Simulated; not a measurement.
# Magnetic state of GdCo2Si2 from several starts, part 2 of 2

A self-consistent run ends on one state, which hangs on the start. Several orders of GdCo2Si2 are therefore started and their energies compared.

Plane-wave spin-polarised DFT; first run at PBE with U = 6 eV on Gd f; each input names its own settings.

So far, largest site moment (μB): step 2 (order 1, typed as ferro +++) 7.07; step 3 (run 2 (antiferro q=(0,1/2,0) +−+−+−)) 7.06; step 4 (order 3, typed as antiferro q=(0,1/2,0) +−+−−+) 7.06; step 5 (start 4: antiferro q=(1/2,1/2,1/2) +−+−+−) 7.09.

### Step 6. Run 5 (antiferro q=(0,1/2,0) +−−++−)

Level of this step: PBE with U = 6 eV on Gd f; plane-wave spin-polarised DFT, collinear, PAW, self-consistent single point; PAW set soft_1.

The cell is doubled to 10 atoms to hold this order.

Input file input.yaml:

```yaml
crystal:
  lattice:
    - [-1.9353156923, 1.9353156923, 4.8835416174]
    - [3.8706313846, -3.8706313846, 9.7670832348]
    - [1.9353156923, 1.9353156923, -4.8835416174]
  atoms:
    - { symbol: Gd, position: [0.0, 0.0, 0.0], spin: 7.0 }
    - { symbol: Gd, position: [0.0, 0.5, 0.0], spin: -7.0 }
    - { symbol: Co, position: [0.25, 0.375, 0.5], spin: -2.0 }
    - { symbol: Co, position: [0.25, 0.875, 0.5], spin: 2.0 }
    - { symbol: Co, position: [0.75, 0.125, 0.5], spin: 2.0 }
    - { symbol: Co, position: [0.75, 0.625, 0.5], spin: -2.0 }
    - { symbol: Si, position: [0.36951624, 0.18475812, 0.0] }
    - { symbol: Si, position: [0.36951624, 0.68475812, 0.0] }
    - { symbol: Si, position: [0.63048376, 0.31524188, 0.0] }
    - { symbol: Si, position: [0.63048376, 0.81524188, 0.0] }
magnetization:
  spin_polarized: true
kpoints:
  mp_grid: { grid: [12, 6, 12] }
hamiltonian:
  xc: pbe
  hubbard:
    sites: [{ species: Gd, l: f, u_eff: 6.0 }]
    projectors: ortho-atomic
  pseudopotentials: { kind: paw, paw: { folder: soft_1 } }
scf:
  occupations: { method: fermi_dirac, width: 0.05 }
  lower_state_search: "off"
checkpoint:
  write: ground.run
  compress: false
  write_wavefunctions: false
  write_every: 100000
```

On the command line:

```console
> dft run input.yaml --threads 4 --pin off --max-ram 8192MiB --backend cpu --events-out ev --progress --plain --runs-dir out
```

Numbers of over 12 decimals in the logs are rounded to 6 here.

The log of the run:

```text
[...]
Crystal: 10 atoms, lattice volume = 146.328 Å³
Basis set: ecut = 420 eV, 2873 PW (Γ), FFT grids on a1+a3, a2+2a3, a3
Bands: 86, of which v1, the nominal top of the filled ones, is band 60 counted from 1 (59 counted from 0)
Symmetry: 4 space group operations
[...]
k-points: 242 of 864
[...]
Starting moments: Σ|m| = 22 μB on 6 of 10 sites
[...]
Free energy (F): -41720.813781 eV
[...]
Internal energy: -41720.766704 eV  (E = F + TS)
E sigma→0 (E₀):  -41720.790242 eV
Entropy (-TS):   -0.047077 eV (-4.708 meV/atom)
Fermi energy:    15.062771 eV
[...]
Occupation matrices written to <dir>
[key lines of the parts left out:]
SCF converged after 19 iterations
Magnetization: 0.0000 μB (60.0000 up, 60.0000 down)
```

Wall time 33 s (4 threads of AMD EPYC 9R45, shared host); peak memory 4.2 GiB.

The run ends antiferromagnetic, with moments up to 7.06 μB; some typed moments fell under 0.15 μB.

### Step 7. Start 6: antiferro q=(0,0,1/2) +−+−+−

The cell is doubled to 10 atoms to hold this order.

This run holds the same structure in another cell (b 11.196 → 5.598 Å, c 5.598 → 11.196 Å).

input.yaml, the sections that differ from step 6:

```yaml
crystal:
  lattice:
    - [-1.9353156923, 1.9353156923, 4.8835416174]
    - [1.9353156923, -1.9353156923, 4.8835416174]
    - [3.8706313846, 3.8706313846, -9.7670832348]
  atoms:
    - { symbol: Gd, position: [0.0, 0.0, 0.0], spin: 7.0 }
    - { symbol: Gd, position: [0.0, 0.0, 0.5], spin: -7.0 }
    - { symbol: Co, position: [0.25, 0.75, 0.25], spin: 2.0 }
    - { symbol: Co, position: [0.25, 0.75, 0.75], spin: -2.0 }
    - { symbol: Co, position: [0.75, 0.25, 0.25], spin: 2.0 }
    - { symbol: Co, position: [0.75, 0.25, 0.75], spin: -2.0 }
    - { symbol: Si, position: [0.36951624, 0.36951624, 0.0] }
    - { symbol: Si, position: [0.36951624, 0.36951624, 0.5] }
    - { symbol: Si, position: [0.63048376, 0.63048376, 0.0] }
    - { symbol: Si, position: [0.63048376, 0.63048376, 0.5] }
kpoints:
  mp_grid: { grid: [12, 12, 6] }
# magnetization, hamiltonian, scf, checkpoint: as in step 6
```

The log of the run:

```text
[...]
Crystal: 10 atoms, lattice volume = 146.328 Å³
Basis set: ecut = 420 eV, 2851 PW (Γ), FFT grids on a1+a2+a3, a2, −a1+a2
Bands: 86, of which v1, the nominal top of the filled ones, is band 60 counted from 1 (59 counted from 0)
Symmetry: 4 space group operations
[...]
k-points: 154 of 864 (time reversal used)
[...]
Free energy (F): -41720.828715 eV
[...]
Internal energy: -41720.782802 eV  (E = F + TS)
E sigma→0 (E₀):  -41720.805759 eV
Entropy (-TS):   -0.045914 eV (-4.591 meV/atom)
Fermi energy:    15.046899 eV
[...]
Occupation matrices written to <dir>
[key lines of the parts left out:]
SCF converged after 20 iterations
Magnetization: 0.0000 μB (60.0000 up, 60.0000 down)
```

Run time: 38 s. Hardware: 4 threads; peak memory 2.8 GiB.

The run ends antiferromagnetic, with moments up to 7.08 μB; some typed moments fell under 0.15 μB, 1.46 meV an atom below the first run in free energy.

### Step 8. Energies of the orders

Lowest of the starts tried; no proof of the ground state; magnetic atoms are those with over 0.25 μB in the lowest state with moments; «order kept» is no where a typed moment turned over or fell under 0.15 μB. Ranking, by row:

| typed order | final state | order kept | energy over the lowest (meV an atom) | energy (meV a magnetic atom) | largest moment (μB) | net moment (μB a cell) | atoms |
| --- | --- | --- | --- | --- | --- | --- | --- |
| antiferro q=(1/2,1/2,1/2) +-+-+- | antiferromagnetic | no | 0 | 0 | 7.095 | 0 | 10 |
| antiferro q=(0,0,1/2) +-+-+- | antiferromagnetic | no | 0.997 | 4.986 | 7.084 | 0 | 10 |
| ferro +++ | ferromagnetic | no | 2.453 | 12.26 | 7.067 | 7.201 | 5 |
| antiferro q=(0,1/2,0) +-+-+- | antiferromagnetic | no | 2.491 | 12.45 | 7.064 | 0 | 10 |
| antiferro q=(0,1/2,0) +-+--+ | antiferromagnetic | no | 2.491 | 12.45 | 7.064 | 0 | 10 |
| antiferro q=(0,1/2,0) +--++- | antiferromagnetic | no | 2.491 | 12.45 | 7.064 | 0 | 10 |

### Step 9. What came out

| Property | Result |
| --- | --- |
| lowest state found | antiferromagnetic (typed antiferro q=(1/2,1/2,1/2) +−+−+−) |
| largest site moment in that state | 7.09 μB |
| net moment a cell in that state | 0 μB |
| next state | antiferromagnetic, 4.99 meV a magnetic atom higher |

What this shows: Of the runs that finished, the antiferromagnetic state from the start «antiferro q=(1/2,1/2,1/2) +−+−+−» lies lowest, with moments up to 7.09 μB, 5.0 meV a magnetic atom below the next, another antiferromagnetic state.

**Limits.** Only free energies at a smearing of 0.05 eV are compared; with states at the Fermi level the differences shift at zero width. Only 4 distinct end states were reached, which is no proof of the ground state: further patterns and wavevectors are not in the ranking. The cell is a computed entry of a database, at its computed volume; whether it is the phase that this substance takes at low temperature was not checked, so the results belong to this structure alone. The program's own search for lower states was off in the run that this rests on. The 4f shell is half filled, so it carries no orbital moment to first order.

[Logs and program files are shortened in this print: banners, set-up blocks, solver, clock and traceback lines can be left out without a mark of their own.]

[Logs are printed without paths, hosts, clocks, repeated set-up lines and the standing remarks that a program may print on its own settings, such as how far it seeks lower states.]

[Hosts, paths, dates, database ids (printed as entryN), source tags and the programs' standing remarks are cut or masked in the printed files.]

[Where a cell is said to come from a database of computed structures, the database is the Materials Project.]
